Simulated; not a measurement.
# The vacancy V_F in BaLiF3 (Pm-3m) at charge −1, part 2 of 2

One charge state (−1) of a vacancy in BaLiF3 (Pm-3m), run in a cell of 80 host atoms with 1 F taken out.

Plane-wave PAW DFT, PBEsol and PBE0 form with 0.372 exact exchange; relaxation and single points of a defect supercell at fixed charge in a uniform background.

So far. Step 3 (Single point): Under PBEsol at the first k-point of a 2×2×2 shifted mesh, the highest filled state is spread over 14 of 79 atoms, and the lowest empty one, 0.50 eV above it, is spread over 44 of 79 atoms.

## 4. Relaxing the atoms, PBE0 form with 0.372 exact exchange

Level of this step: plane-wave PAW DFT, PBE0 form with 0.372 exact exchange; relaxation of all atoms of a supercell at fixed charge in a uniform background.

A change of functional changes the forces, most of all where a carrier localises, so the structure is relaxed again under PBE0 form with 0.372 exact exchange.

The sampling is now the zone centre alone.

qm1.hrelax/input.yaml

```yaml
crystal:
  checkpoint: "../qm1.relax.run"
  host: checkpoint
total_charge: -1
basis:
  ecutwfc: 420
  xc_grid: 2
hamiltonian:
  xc: { preset: pbe0, exx: 0.372 }
kpoints:
  mp_grid: { grid: [1, 1, 1] }
scf:
  occupations: { method: fixed }
  max_iter: 80
output:
  forces: true
  charged_corrections:
    epsilon: 2.69
    static_epsilon: 15.66
    defect_position: [0.5, 0.25, 0.75]
relax:
  f_tol: 0.03
  max_steps: 40
  escape_saddle: false
checkpoint:
  read: "../qm1.relax.run"
  write: "../qm1.hrelax.run"
  compress: false
  write_wavefunctions: true
  write_every: 100000
```

Launch:

```console
$ dft run input.yaml --threads 32 --pin off --max-ram 131891MiB --backend cuda --events-out ev --progress --plain --runs-dir out
```

Numbers of over 12 decimals in the logs are rounded to 6 here.

Output:

```text
[...]
Warning: checkpoint.read: hamiltonian.xc differs: saved pbesol, current {"exchange":"pbe","correlation":"pbe","exx":{"coeff":0.372,"omega":null}}; the SCF iterates under this deck's functional from the saved state
[...]
davidson cushion auto → on  (no smearing: the cushion is to keep the highest requested band from converging to the state above it; pin scf.eigensolver.cushion to override)
[...]
GPU FFT provider: cuFFT
GPU libraries: cuBLAS 13.8.1, cuFFT 12.4.0, cuSOLVER 12.3.2
[...]
Crystal: 79 atoms, lattice volume = 992.541 Å³
Basis set: ecut = 420 eV, 19579 PW (Γ), exchange–correlation on 150×150×150 points (8 copies of the dense FFT grid, shifted against one another)
Bands: 348, of which v1, the nominal top of the filled ones, is band 269 counted from 1 (268 counted from 0)
Symmetry: 1 space group operations
[...]
k-points: 1
[...]
GPU buffer pool allocated for 421875 grid points (all kernels)
[...]
Free energy (F): -136684.806036 eV
[...]
Internal energy: -136684.806036 eV  (E = F + TS)
E sigma→0 (E₀):  -136684.806036 eV
Fermi energy:    10.343487 eV
[...]
--- Forces (eV/Å), atoms counted from 1 ---
  atom   1  Ba    -0.00011646    -0.01020282     0.01047443
  atom   2  Ba    -0.00626939    -0.00208231     0.00222323
  [... 4 atoms left out ...]
  [... 73 more lines of this table ...]
  max |Σ_I F_I| component: 3.85e-6 eV/Å
--- Charged-cell corrections in eV (Makov–Payne, q = -1.000 e, ε = 15.660) ---
[...]
E_corr1          = +0.133123  (monopole, q²α_M/2εL)
[...]
--- Band table (eV) ---
[...]
guard bands above this table: 32 of the run's 348 bands. The solve was not asked for them (output.publish_guard_bands: true or output.eigenvalues: true publishes all)
--- Relaxed structure (5 steps of the walk, 4 accepted, 0 SCFs on fresh bases) ---
  F+E_penalty+E_count = -136684.80603604 eV   max|allowed force component| = 2.036e-2 eV/Å
  atoms:
    - { symbol: Ba, position: [6.533012779459885e-5, 0.001478, -0.002149] }
    - { symbol: Ba, position: [0.250413, 0.249294, 0.249331] }
    [... 4 atoms left out ...]
  [... 73 more lines of this table ...]
```

It took 18 s on 1 × NVIDIA GB200 with 32 threads of Arm Neoverse V2, shared host; peak memory 1.9 GiB; 60 s of CPU time.

Relaxation path:

| step | energy less that of the first step (eV) | largest force component (eV/Å) |
| --- | --- | --- |
| 1 | 0.0000 | 0.2056 |
| 2 | 0.4482 | 0.9788 |
| 3 | -0.0321 | 0.1446 |
| 4 | -0.0461 | 0.0204 |
| 5 | -0.0461 | 0.0204 |

Relaxation step 2 was tried and not accepted.

The atoms that moved most (Å):

| atom | dx | dy | dz | length |
| --- | --- | --- | --- | --- |
| F8 | 0.025 | 0.001 | -0.019 | 0.031 |
| F58 | -0.025 | -0.018 | -0.001 | 0.031 |
| F76 | 0.025 | 0.001 | 0.018 | 0.031 |
| Li14 | -0.031 | 0.001 | -0.001 | 0.031 |
| F57 | -0.025 | 0.000 | 0.017 | 0.031 |
| F59 | -0.024 | 0.018 | 0.000 | 0.030 |
| F56 | -0.024 | 0.000 | -0.018 | 0.030 |
| Li53 | 0.030 | 0.000 | 0.000 | 0.030 |

The largest force component ends at 0.0204 eV/Å, within the tolerance of 0.03 eV/Å. The energy fell by 0.05 eV.

The atoms nearest to the centre after the run:

| atom | distance (Å) |
| --- | --- |
| Li14 | 1.926 |
| Li53 | 1.937 |
| Ba52 | 2.735 |
| Ba70 | 2.735 |
| Ba41 | 2.740 |
| Ba12 | 2.740 |
| F76 | 2.865 |
| F40 | 2.867 |
| F49 | 2.867 |
| F8 | 2.870 |
| F57 | 2.872 |
| F58 | 2.875 |
| F59 | 2.875 |
| F56 | 2.877 |

## 5. Single point

This run also reports how far each state near the gap is spread.

qm1.hyb/input.yaml

```yaml
crystal:
  checkpoint: "../qm1.hrelax.run"
  host: checkpoint
total_charge: -1
basis:
  ecutwfc: 420
  xc_grid: 2
hamiltonian:
  xc: { preset: pbe0, exx: 0.372 }
kpoints:
  mp_grid: { grid: [1, 1, 1] }
scf:
  occupations: { method: fixed }
  max_iter: 80
output:
  forces: true
  charged_corrections:
    epsilon: 2.69
    static_epsilon: 15.66
    defect_position: [0.5, 0.25, 0.75]
  eigenvalues: true
  eigenstates: { localisation: true }
checkpoint:
  read: "../qm1.hrelax.run"
  write: "../qm1.hyb.run"
  compress: false
  write_wavefunctions: false
  write_every: 100000
```

Output:

```text
[...]
GPU FFT provider: cuFFT
GPU libraries: cuBLAS 13.8.1, cuFFT 12.4.0, cuSOLVER 12.3.2
[...]
Crystal: 79 atoms, lattice volume = 992.541 Å³
Basis set: ecut = 420 eV, 19579 PW (Γ), exchange–correlation on 150×150×150 points (8 copies of the dense FFT grid, shifted against one another)
Bands: 348, of which v1, the nominal top of the filled ones, is band 269 counted from 1 (268 counted from 0)
Symmetry: 1 space group operations
[...]
k-points: 1
[...]
GPU buffer pool allocated for 421875 grid points (all kernels)
[...]
Frozen-core exchange: fock
[...]
SCF iter   2: F=-136684.806036 eV  HF=-136684.806036 eV  |Δ(HF+E_count)|=  5.82e-11  Δρ=1.29e-7  dr2=5.14e-11 sched 1.00e-12)  Hψ=771
SCF 1 converged in 2 iterations: F = -136684.806036 eV  dr2 = 5.14e-11
[...]
hybrid outer 1: dexx = +2.368e-11 eV, tail = 1.23e-10 eV
[...]
SCF 2 converged in 2 iterations: F = -136684.806036 eV  dr2 = 8.47e-12
[...]
Free energy (F): -136684.806036 eV
[...]
Internal energy: -136684.806036 eV  (E = F + TS)
E sigma→0 (E₀):  -136684.806036 eV
Fermi energy:    10.343496 eV
[...]
--- Forces (eV/Å), atoms counted from 1 ---
  atom   1  Ba    -0.00011651    -0.01019955     0.01047138
  atom   2  Ba    -0.00627145    -0.00208646     0.00222712
  [... 4 atoms left out ...]
  [... 73 more lines of this table ...]
  max |Σ_I F_I| component: 4.58e-6 eV/Å
[...]
E_corr1          = +0.774985  (monopole, q²α_M/2εL)
[...]
--- Band table (eV) ---
[...]
```

It took 5.1 s on 1 × NVIDIA GB200 with 32 threads; peak memory 2 GiB; 18 s of CPU time.

Under PBE0 form with 0.372 exact exchange at the zone centre alone, the highest filled state is spread over 9 of 79 atoms, and the lowest empty one, 2.69 eV above it, is spread over 44 of 79 atoms.

From the caveats of place-levels on the PBE0 form with 0.372 exact exchange run of this state at the zone centre alone, each cut to its opening words:

- charge −1: how wide its charge is, is not read beside other atoms or cores, and a band state would take no correction
- charge −1: its only k-point is the zone centre, where a defect's energies can be off by tenths of an eV or more

## 6. What came out

| Quantity | Value |
| --- | --- |
| charge | −1 |
| total moment | none, the run has no spin polarisation |
| energy gained in the first finished relaxation of this state as set up | 0.55 eV, from the randomly displaced start |
| largest displacement from the ideal sites (PBE0 form with 0.372 exact exchange) | 0.08 Å, counted against the far atoms |
| atoms nearest to the centre (PBE0 form with 0.372 exact exchange) | Li 1.93, Li 1.94, Ba 2.73, Ba 2.74, Ba 2.74, Ba 2.74 Å |
| correction by place-levels, image charge and alignment (PBE0 form with 0.372 exact exchange) | 0.23 eV |
| highest filled state at the first k-point (PBEsol, 2×2×2 shifted mesh) | spread over 14 of 79 atoms |
| lowest empty state at the first k-point (PBEsol, 2×2×2 shifted mesh) | 0.50 eV above it, spread over 44 of 79 atoms |
| highest filled state at the first k-point (PBE0 form with 0.372 exact exchange, zone centre alone) | spread over 9 of 79 atoms |
| lowest empty state at the first k-point (PBE0 form with 0.372 exact exchange, zone centre alone) | 2.69 eV above it, spread over 44 of 79 atoms |

In words: At charge −1 the cell relaxes by 0.55 eV from its start (a figure that depends in part on that start) in its first finished relaxation; after the last one (PBE0 form with 0.372 exact exchange) atoms stand up to 0.08 Å from the ideal sites; at the first k-point (PBEsol, 2×2×2 shifted mesh) the highest filled state is spread over 14 of 79 atoms and the lowest empty one lies 0.50 eV above it. place-levels (PBE0 form with 0.372 exact exchange) holds charge −1 at 0 μB, and puts (0/−1) at 9.67 eV above the valence top, with a gap of 10.93 eV. The energy fell by 0.555 eV from the randomly displaced start; against the sites as typed, F49 ends farthest off, by 0.05 Å, once the mean shift is taken out. Under PBEsol at a 2×2×2 shifted mesh the largest force component on this structure is 0.15 eV/Å, so it isn't at rest in these settings. Under PBE0 form with 0.372 exact exchange, from the first step to the last the energy fell by 0.046 eV, and the largest move was 0.031 Å (F8 and 3 other atoms alike). What this leaves open (PBE0 form with 0.372 exact exchange results): sampling at the zone centre alone can move energies of charged and open-shell states by tenths of an eV or more in cells of this size; spin–orbit coupling, which can matter with heavy atoms, is left out.

[Logs are printed without paths, hosts, clocks, repeated set-up lines and the standing remarks that a program may print on its own settings, such as how far it seeks lower states.]

[Hosts, paths, dates, database ids (printed as entryN), source tags and the programs' standing remarks are cut or masked in the printed files.]

[A defect's name tells the site on which it was built; relaxed atoms can leave that site.]

[For some hosts the program warned that the k-mesh of the response run may be too coarse for force constants and the static dielectric constant; such warnings are not shown here.]
